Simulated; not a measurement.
## How settings change the result for glassy 66SiO2-6Al2O3-14Na2O-14Li2O (mol %) (109 atoms)

One fixed geometry of glassy 66SiO2-6Al2O3-14Na2O-14Li2O (mol %) (109 atoms) is solved on a ladder of settings. A setting counts as converged where the r.m.s. difference of forces stays under 1 % of the r.m.s. force.

Main program and level: unnamed code; Kohn-Sham DFT, PBE, PAW (set soft_2), plane waves.

This is a report of a sequence of runs, with most program output left out.

### Step 1. Set-up

The cell holds 109 atoms: 23 Si, 4 Al, 10 Na, 10 Li and 62 O. Its edges and angles: a = 11.072 Å, b = 11.072 Å, c = 11.072 Å, α = 90.0°, β = 90.0°, γ = 90.0°. 109 atoms (23 Si, 4 Al, 10 Na, 10 Li, 62 O) placed at random at 2.41 g/cm³, melted at 4000 K for 10 ps at fixed volume with the Morse and Coulomb pair potential with partial charges (Pedone, Malavasi, Menziani, Cormack and Segre, J. Phys. Chem. B 110, 11780 (2006)). Quenched from 4000 K to 300 K at 50 K/ps and fixed volume, held 10 ps at zero pressure, then minimised at fixed cell.

What the set-up can't give: The quench rate of 50 K/ps is orders of magnitude faster than experiment, which tends to freeze in extra defects. The starting topology of bonds comes from the classical model, and needn't be the one that DFT or experiment would give. Sampling is at Γ alone, for a cell whose shortest periodic width is 11 Å.

### Step 2. Plane-wave single point

This run is the reference for what follows, at a cutoff of 420 eV.

Input file input.yaml:

```yaml
crystal:
  lattice:
    - [11.07229, 0.0, 0.0]
    - [0.0, 11.07229, 0.0]
    - [0.0, 0.0, 11.07229]
  atoms:
    - { symbol: Si, position: [0.00692, 0.46353, 0.19083] }
    - { symbol: Si, position: [0.23316, 0.33918, 0.29396] }
    - { symbol: Si, position: [0.58648, 0.17954, 0.06398] }
    - { symbol: Si, position: [0.62103, 0.43747, 0.46382] }
    - { symbol: Si, position: [0.24532, 0.7092, 0.36003] }
    - { symbol: Si, position: [0.96716, 0.89121, 0.90077] }
    - { symbol: Si, position: [0.33263, 0.85661, 0.59728] }
    - { symbol: Si, position: [0.69034, 0.93677, 0.93033] }
    - { symbol: Si, position: [0.4814, 0.02213, 0.27522] }
    - { symbol: Si, position: [0.86671, 0.2639, 0.87209] }
    - { symbol: Si, position: [0.76772, 0.62284, 0.62773] }
    - { symbol: Si, position: [0.23136, 0.19106, 0.52666] }
    - { symbol: Si, position: [0.49025, 0.08141, 0.54193] }
    - { symbol: Si, position: [0.17514, 0.56386, 0.58082] }
    - { symbol: Si, position: [0.44208, 0.5268, 0.25357] }
    - { symbol: Si, position: [0.71452, 0.09246, 0.70273] }
    - { symbol: Si, position: [0.07239, 0.84815, 0.16106] }
    - { symbol: Si, position: [0.64324, 0.79784, 0.32605] }
    - { symbol: Si, position: [0.42315, 0.45206, 0.6717] }
    - { symbol: Si, position: [0.00218, 0.75064, 0.65693] }
    - { symbol: Si, position: [0.12664, 0.51768, 0.9305] }
    - { symbol: Si, position: [0.03527, 0.32065, 0.64917] }
    - { symbol: Si, position: [0.84785, 0.22919, 0.13761] }
    - { symbol: Al, position: [0.19795, 0.06458, 0.28918] }
    - { symbol: Al, position: [0.842, 0.6784, 0.16078] }
    - { symbol: Al, position: [0.85226, 0.54292, 0.88857] }
    - { symbol: Al, position: [0.25203, 0.27232, 0.81009] }
    - { symbol: Na, position: [0.61363, 0.37765, 0.83496] }
    - { symbol: Na, position: [0.0987, 0.11402, 0.02036] }
    - { symbol: Na, position: [0.93655, 0.73689, 0.39458] }
    - { symbol: Na, position: [0.933, 0.00892, 0.41082] }
    - { symbol: Na, position: [0.40555, 0.45647, 0.97188] }
    - { symbol: Na, position: [0.8988, 0.44612, 0.43238] }
    - { symbol: Na, position: [0.58315, 0.7063, 0.79929] }
    - { symbol: Na, position: [0.41062, 0.01305, 0.83128] }
    - { symbol: Na, position: [0.79724, 0.94819, 0.18912] }
    - { symbol: Na, position: [0.68691, 0.47052, 0.10908] }
    - { symbol: Li, position: [0.79537, 0.8875, 0.55444] }
    - { symbol: Li, position: [0.54484, 0.779, 0.58284] }
    - { symbol: Li, position: [0.81804, 0.2028, 0.48388] }
    - { symbol: Li, position: [0.16654, 0.04552, 0.78162] }
    - { symbol: Li, position: [0.982, 0.01742, 0.6477] }
    - { symbol: Li, position: [0.22647, 0.75216, 0.79697] }
    - { symbol: Li, position: [0.33462, 0.20365, 0.04764] }
    - { symbol: Li, position: [0.67026, 0.18657, 0.32409] }
    - { symbol: Li, position: [0.58262, 0.70353, 0.07705] }
    - { symbol: Li, position: [0.38184, 0.65619, 0.83572] }
    - { symbol: O, position: [0.31007, 0.52295, 0.60945] }
    - { symbol: O, position: [0.24138, 0.93691, 0.67129] }
    - { symbol: O, position: [0.00484, 0.54167, 0.85917] }
    - { symbol: O, position: [0.76755, 0.56346, 0.75861] }
    - { symbol: O, position: [0.34787, 0.4091, 0.24377] }
    - { symbol: O, position: [0.24562, 0.30648, 0.4359] }
    - { symbol: O, position: [0.70054, 0.25306, 0.12008] }
    - { symbol: O, position: [0.49797, 0.55437, 0.12654] }
    - { symbol: O, position: [0.81074, 0.0618, 0.60482] }
    - { symbol: O, position: [0.1855, 0.38741, 0.89287] }
    - { symbol: O, position: [0.60378, 0.83145, 0.95859] }
    - { symbol: O, position: [0.83235, 0.90817, 0.95808] }
    - { symbol: O, position: [0.91867, 0.34922, 0.16829] }
    - { symbol: O, position: [0.48208, 0.52482, 0.77984] }
    - { symbol: O, position: [0.45319, 0.94238, 0.56746] }
    - { symbol: O, position: [0.28592, 0.79983, 0.46927] }
    - { symbol: O, position: [0.89727, 0.19498, 0.00025] }
    - { symbol: O, position: [0.70224, 0.71486, 0.21966] }
    - { symbol: O, position: [0.00415, 0.012, 0.83455] }
    - { symbol: O, position: [0.13197, 0.683, 0.65717] }
    - { symbol: O, position: [0.56403, 0.90684, 0.25583] }
    - { symbol: O, position: [0.75664, 0.86412, 0.38416] }
    - { symbol: O, position: [0.38688, 0.76443, 0.69414] }
    - { symbol: O, position: [0.52268, 0.41997, 0.5713] }
    - { symbol: O, position: [0.22715, 0.61585, 0.91173] }
    - { symbol: O, position: [0.96683, 0.79266, 0.79234] }
    - { symbol: O, position: [0.54632, 0.48046, 0.346] }
    - { symbol: O, position: [0.1632, 0.61209, 0.44289] }
    - { symbol: O, position: [0.3646, 0.14865, 0.55268] }
    - { symbol: O, position: [0.9108, 0.64968, 0.5984] }
    - { symbol: O, position: [0.70802, 0.74999, 0.63771] }
    [... 25 atom lines left out ...]
    - { symbol: O, position: [0.53093, 0.08566, 0.4017] }
    - { symbol: O, position: [0.06387, 0.85847, 0.01082] }
    - { symbol: O, position: [0.16464, 0.09725, 0.44008] }
    - { symbol: O, position: [0.9595, 0.28394, 0.53933] }
    - { symbol: O, position: [0.91999, 0.56433, 0.24481] }
    - { symbol: O, position: [0.55973, 0.73459, 0.4154] }
kpoints:
  mp_grid: { grid: [1, 1, 1] }
hamiltonian:
  xc: pbe
scf:
  occupations: { method: fermi_dirac, width: 0.05 }
output:
  forces: true
  stress: true
  populations: true
  dos:
    method: { smearing: { sigma: 0.1 } }
    de: 0.1
    projected: { site_lists: { Al: [Al], Li: [Li], Na: [Na], O: [O], Si: [Si] } }
  eigenvalues: true
  write_density: true
  write_potential: true
  volumetric_format: npy
```

On the command line:

```
> dft run input.yaml --threads 4 --pin off --max-ram 8192MiB --backend cpu --events-out ev --progress --plain --runs-dir out
```

Elapsed: 17 s, on 4 threads of Intel Xeon Platinum 8488C (Sapphire Rapids), shared host; peak memory 1.9 GiB.

The program notes that the exchange-correlation potential is rough where the density is thin.

The run gave:

```
free energy                                      : -68980.8514 eV
free energy per atom                             : -632.8518 eV/atom
SCF cycles                                       : 9
pressure                                         : 6.16 GPa
r.m.s. force component                           : 0.8748 eV/Å
longest force                                    : 3.011 eV/Å
Fermi energy                                     : 5.955 eV
gap (highest filled to lowest empty level) : 2.457 eV
spilling of the projection                       : 0.01085
```

The r.m.s. force component of 0.87 eV/Å and the pressure of 6.2 GPa set the scale for the differences below.

### Step 3. Cutoff 200 eV

The basis is cut, and this run measures the price in accuracy. It goes from 420 to 200 eV.

input.yaml, the sections that differ from step 2:

```yaml
output:
  forces: true
  stress: true
  populations: intrinsic
  dos:
    method: { smearing: { sigma: 0.15 } }
    de: 0.1
    projected: { site_lists: { Al: [Al], Li: [Li], Na: [Na], O: [O], Si: [Si] } }
  eigenvalues: true
basis:
  ecutwfc: "200 eV"
# crystal, kpoints, hamiltonian, scf: as in step 2
```

Run time: 7.2 s. Hardware: 4 threads; peak memory 0.93 GiB; 25 s of CPU time.

The program notes that the cutoff lies under the one recommended for these potentials.

Forces differ from the reference by 246 meV/Å r.m.s., 28 % of their size, far over a tolerance of 1 %; the energy by +4098 meV/atom, the pressure by +1.2 GPa and the gap by -0.35 eV. The setting is coarser than the default on purpose.

### Step 4. Functional r2SCAN (500 eV)

The meta-GGA r2SCAN uses the kinetic energy density as well as the density and its gradient. Besides, the cutoff goes from 420 to 500 eV.

This step: Kohn-Sham DFT, r2SCAN, PAW (set soft_2), plane waves.

Changes to input.yaml since step 3:

```diff
@@ -10,3 +10,3 @@
 hamiltonian:
-  xc: pbe
+  xc: r2scan
 scf:
@@ -16,3 +16,3 @@
   stress: true
-  populations: intrinsic
+  populations: true
   dos:
@@ -22,3 +22 @@
   eigenvalues: true
-basis:
-  ecutwfc: "200 eV"
```

The job ended after 39 s (4 threads; peak memory 3.7 GiB; 2.4 min of CPU time).

Forces differ from the reference by 134 meV/Å r.m.s., 15 % of their size; the pressure by -4.5 GPa and the gap by +0.51 eV. It took 39 s and 9 cycles; the reference's time can't be set against it, since the two runs asked for unlike analyses.

### Step 5. Functional revPBE

This functional strengthens the gradient correction of exchange, which tends to weaken binding against PBE.

This step: Kohn-Sham DFT, revPBE, PAW (set soft_2), plane waves.

Changes to input.yaml since step 4:

```diff
@@ -10,3 +10,3 @@
 hamiltonian:
-  xc: r2scan
+  xc: revpbe
 scf:
@@ -18,3 +18,3 @@
   dos:
-    method: { smearing: { sigma: 0.15 } }
+    method: { smearing: { sigma: 0.1 } }
     de: 0.1
```

Wall time 18 s (4 threads); peak memory 1.9 GiB.

Forces differ from the reference by 42 meV/Å r.m.s., 4.8 % of their size; the pressure by +2.5 GPa and the gap by +0.16 eV.

### Step 6. Cutoff 500 eV

The basis is enlarged, to see how much basis error the reference still holds. It goes from 420 to 500 eV.

This step: Kohn-Sham DFT, PBE, PAW (set soft_2), plane waves.

input.yaml, the sections that differ from step 5:

```yaml
hamiltonian:
  xc: pbe
output:
  forces: true
  stress: true
  populations: intrinsic
  dos:
    method: { smearing: { sigma: 0.08 } }
    de: 0.1
    projected: { site_lists: { Al: [Al], Li: [Li], Na: [Na], O: [O], Si: [Si] } }
  eigenvalues: true
basis:
  ecutwfc: "500 eV"
# crystal, kpoints, scf: as in step 5
```

Run time: 22 s. Hardware: 4 threads; peak memory 2.4 GiB.

Forces differ from the reference by 0.45 meV/Å r.m.s., 0.052 % of their size, well within a tolerance of 1 %; the energy by -2.6 meV/atom.

### Step 7. Cost against change

Each row is set against the plane-wave reference (Kohn-Sham DFT, PBE, PAW (set soft_2), plane waves; r.m.s. force component 0.875 eV/Å). Energies are set beside the reference only for runs with its functional, potentials and electron count. The program adds a Pulay correction for the finite basis to its stress, so pressure follows the cutoff otherwise than in a code without one. Times are for 4 threads of Intel Xeon Platinum 8488C (Sapphire Rapids), shared host. The reference's time includes grids, which some other runs skip.

| run | Δ force, r.m.s. (meV/Å) | share of r.m.s. force (%) | Δ energy (meV/atom) | Δ pressure (GPa) | Δ gap (eV) | cycles | time | host memory (GiB) |
| --- | --- | --- | --- | --- | --- | --- | --- | --- |
| reference | - | - | - | - | - | 9 | 17 s | 1.9 |
| cutoff 200 eV | 246 | 28.1 | 4098 | 1.23 | -0.352 | 11 | 7.2 s | 0.93 |
| functional r2SCAN (500 eV) | 134 | 15.4 | - | -4.46 | 0.512 | 9 | 39 s | 3.7 |
| functional revPBE | 41.8 | 4.78 | - | 2.54 | 0.163 | 9 | 18 s | 1.9 |
| cutoff 500 eV | 0.453 | 0.0517 | -2.60 | 0.0082 | 8.0e-4 | 9 | 22 s | 2.4 |

### Step 8. What the reference run shows

The comparisons rest on this run, so its electronic structure is set out here.

Length of the force by element:

| element | coordination | atoms | mean length of the force (eV/Å) | spread | least | most |
| --- | --- | --- | --- | --- | --- | --- |
| Al | all | 4 | 1.41 | 0.494 | 0.758 | 2.11 |
| Li | all | 10 | 0.820 | 0.296 | 0.293 | 1.22 |
| Na | all | 10 | 0.461 | 0.189 | 0.230 | 0.943 |
| O | all | 62 | 1.58 | 0.679 | 0.357 | 3.01 |
| Si | all | 23 | 1.30 | 0.583 | 0.501 | 2.60 |

Löwdin charges by element (they lack the spilled electrons, 0.059 e an atom on average):

```csv
element,coordination,atoms,mean charge (e),spread,least,most
Al,all,4,1.29,0.0434,1.22,1.34
Li,all,10,0.791,0.0148,0.77,0.819
Na,all,10,0.812,0.0169,0.780,0.836
O,all,62,-0.874,0.0872,-1.10,-0.766
Si,all,23,1.72,0.0445,1.61,1.78
```

States in the cell by windows of 1 eV, zero at the Fermi level; the larger projections on atomic orbitals stand beside the total:

```
from (eV)  to (eV)  total   O p  Si p
      -10       -9   20.6  15.2   2.9
       -9       -8   26.1  20.2   4.4
       -8       -7   23.1  18.3   2.4
       -7       -6   52.5  44.0   3.8
       -6       -5   60.0  53.4   2.5
       -5       -4   74.0  68.9   1.7
       -4       -3   63.3  60.2   1.0
       -3       -2   21.0  20.2   0.3
       -2       -1    4.0   3.8   0.1
       -1        1    0.0   0.0   0.0
        1        2    2.0   0.1   0.1
        2        3    6.0   0.6   0.5
        3        4   13.9   1.3   1.7
        4        5   21.5   1.9   4.5
```

Between -26 and -10 eV lie 211 more states.

The stored curve holds about 556 of the 596 electrons; the rest, give or take the few that broadening carries across the Fermi level, lie in deeper levels below its range.

The levels nearest the highest filled one (over half full), pooled over k-points and spins:

```csv
level less the highest filled one (eV),occupation
-1.31,2
-1.20,2
-1.06,2
-1.03,2
-0.224,2
0,2
2.46,0
3.55,0
3.73,0
4.01,0
4.31,0
4.48,0
```

Valence density in the bc plane at fractional x = 0.241, with atoms of Si and Al and Li and O within 0.2 Å of it. It is the smooth field of the valence electrons, not physical close to the nuclei.

Ten steps, logarithmic in the rise over the least value, from '0' (0.0 e/Å³) to '9' (6.5 e/Å³), each cell a mean:
```
0123543211233322346653100000000
0246886322456532468985210000000
0258997433567532368985210000000
0246775322455421235653454000000
1123443211233210112222798201111
2111122212221100000111576112333
4210112332211001111111111135786
5210123432110123332222211247998
4211234442100135554222111246897
2112234432100135664321112234554
1112322332110124543221123333221
1133422455431112333322246653110
1245444579863101234443467863100
1345433589974100134544456652100
1334322468753100123443244421001
2222222345543210012332233210012
3322344443223321012333444310113
3323468864234321001223454321123
2223589974333321000112344310012
1112367753211110000000122110001
0001234321000000000000000000000
0000011100000000000000000000000
0000000000000000000000000000000
0001111000011111122221000000000
```
Columns run along b (11.1 Å), rows up along c (11.1 Å). Atoms in or near the plane, at fractional coordinates: Si at (0.34, 0.29), Si at (0.71, 0.36), Si at (0.19, 0.53), Al at (0.27, 0.81), Li at (0.75, 0.80), O at (0.94, 0.67), O at (0.31, 0.44), O at (0.62, 0.91).

Electrostatic potential energy in the bc plane at fractional x = 0.241, with atoms of Si and Al and Li and O within 0.2 Å of it. With pseudopotentials it is smooth inside the atoms' cores, unlike the true potential.

Ten even steps from '_' (-40 eV) to '@' (10 eV), each cell a mean:
```
@@@@@@@@%%@@@@@@@@@@@@@@@@@@@@@@@@@@##**%%@@@@@@@@@@@@@@@@@@@@
@@@@@@**----##@@@@@@@@%%##%%@@@@@@**..__--%%@@@@@@@@@@@@@@@@@@
@@@@%%--____++##****##**++%%@@@@@@##::..--%%@@@@%%@@@@@@@@@@@@
@@@@@@##====**********##%%@@@@@@@@@@%%##%%%%##++**%%@@@@@@@@@@
%%%%%%@@@@%%****####++##@@@@@@@@@@@@@@@@@@%%==::--##%%@@@@@@@@
@@%%%%@@@@%%**++++++**%%@@@@@@@@@@@@@@@@@@%%**==++%%@@@@@@@@@@
@@@@@@@@@@@@%%######%%@@@@@@@@@@@@@@@@@@@@@@%%%%%%@@@@%%++==**
%%@@@@@@@@@@%%%%%%@@@@@@@@@@@@@@@@%%@@@@@@@@@@@@@@@@@@**..__::
@@@@@@@@%%%%%%%%%%@@@@@@@@@@@@%%##**##%%@@@@@@@@@@%%%%**::..==
@@@@@@%%**====++##@@@@@@@@@@@@##++====##%%@@@@@@@@%%##%%%%%%@@
@@@@@@##::____..++%%@@@@@@@@@@%%**++++##%%@@@@@@@@%%%%%%@@@@@@
@@@@@@##::______++##@@@@@@@@@@@@%%##%%%%@@@@@@@@##**%%@@@@@@@@
@@@@@@%%**--::==--..::##@@@@@@@@@@@@@@%%%%%%%%##----##@@@@@@@@
@@@@@@%%%%%%%%##::____++@@@@@@@@@@@@@@%%##====++++**%%@@@@@@@@
@@%%%%%%@@@@@@%%**----##%%@@@@@@@@@@@@##--____..++%%@@@@@@@@@@
##******%%@@@@%%##==..::++%%@@@@@@@@@@##::______++%%@@@@@@@@%%
**++**++##%%%%%%++______::##@@@@@@@@@@%%**::::==##%%@@@@@@@@%%
**++++++##**----++..____--##@@@@@@@@@@@@%%%%##%%%%@@@@@@@@@@%%
%%##**##%%--____++**++++##%%@@@@@@@@@@@@@@@@@@@@@@@@@@@@@@@@@@
@@%%%%%%@@##==++%%@@%%%%@@@@@@@@@@@@@@@@@@@@@@@@@@@@@@@@@@@@@@
@@@@@@@@@@@@@@@@@@@@@@@@@@@@@@@@@@@@@@@@@@@@@@@@@@@@@@@@@@@@@@
@@@@@@@@@@@@@@@@@@@@@@@@@@@@@@@@@@@@@@@@@@@@@@@@@@@@@@@@@@@@@@
@@@@@@@@@@%%%%%%@@@@@@@@@@@@@@@@@@@@@@@@@@@@@@@@@@@@@@@@@@@@@@
@@@@@@@@@@@@@@@@@@@@@@@@@@@@@@@@@@@@@@@@@@@@@@@@@@@@@@@@@@@@@@
```
Columns run along b (11.1 Å; values clipped at the 3rd and 97th percentile), rows up along c (11.1 Å). Atoms in or near the plane, at fractional coordinates: Si at (0.34, 0.29), Si at (0.71, 0.36), Si at (0.19, 0.53), Al at (0.27, 0.81), Li at (0.75, 0.80), O at (0.94, 0.67), O at (0.31, 0.44), O at (0.62, 0.91).

Forces differ by site in this geometry: O atoms with 5 neighbours bear 2.5 eV/Å on average, against 1.1 eV/Å for those with 2. Mean Löwdin charges: Al +1.29, Li +0.79, Na +0.81, O -0.87, Si +1.72 e (they miss 1.1 % of the electrons, so they add up to more than the cell's charge).

(Part 1 of 2 ends here.)

[Logs are printed without paths, hosts, clocks, repeated set-up lines and the standing remarks that a program may print on its own settings, such as how far it seeks lower states.]

[Hosts, paths, dates, database ids (printed as entryN), source tags and the programs' standing remarks are cut or masked in the printed files.]
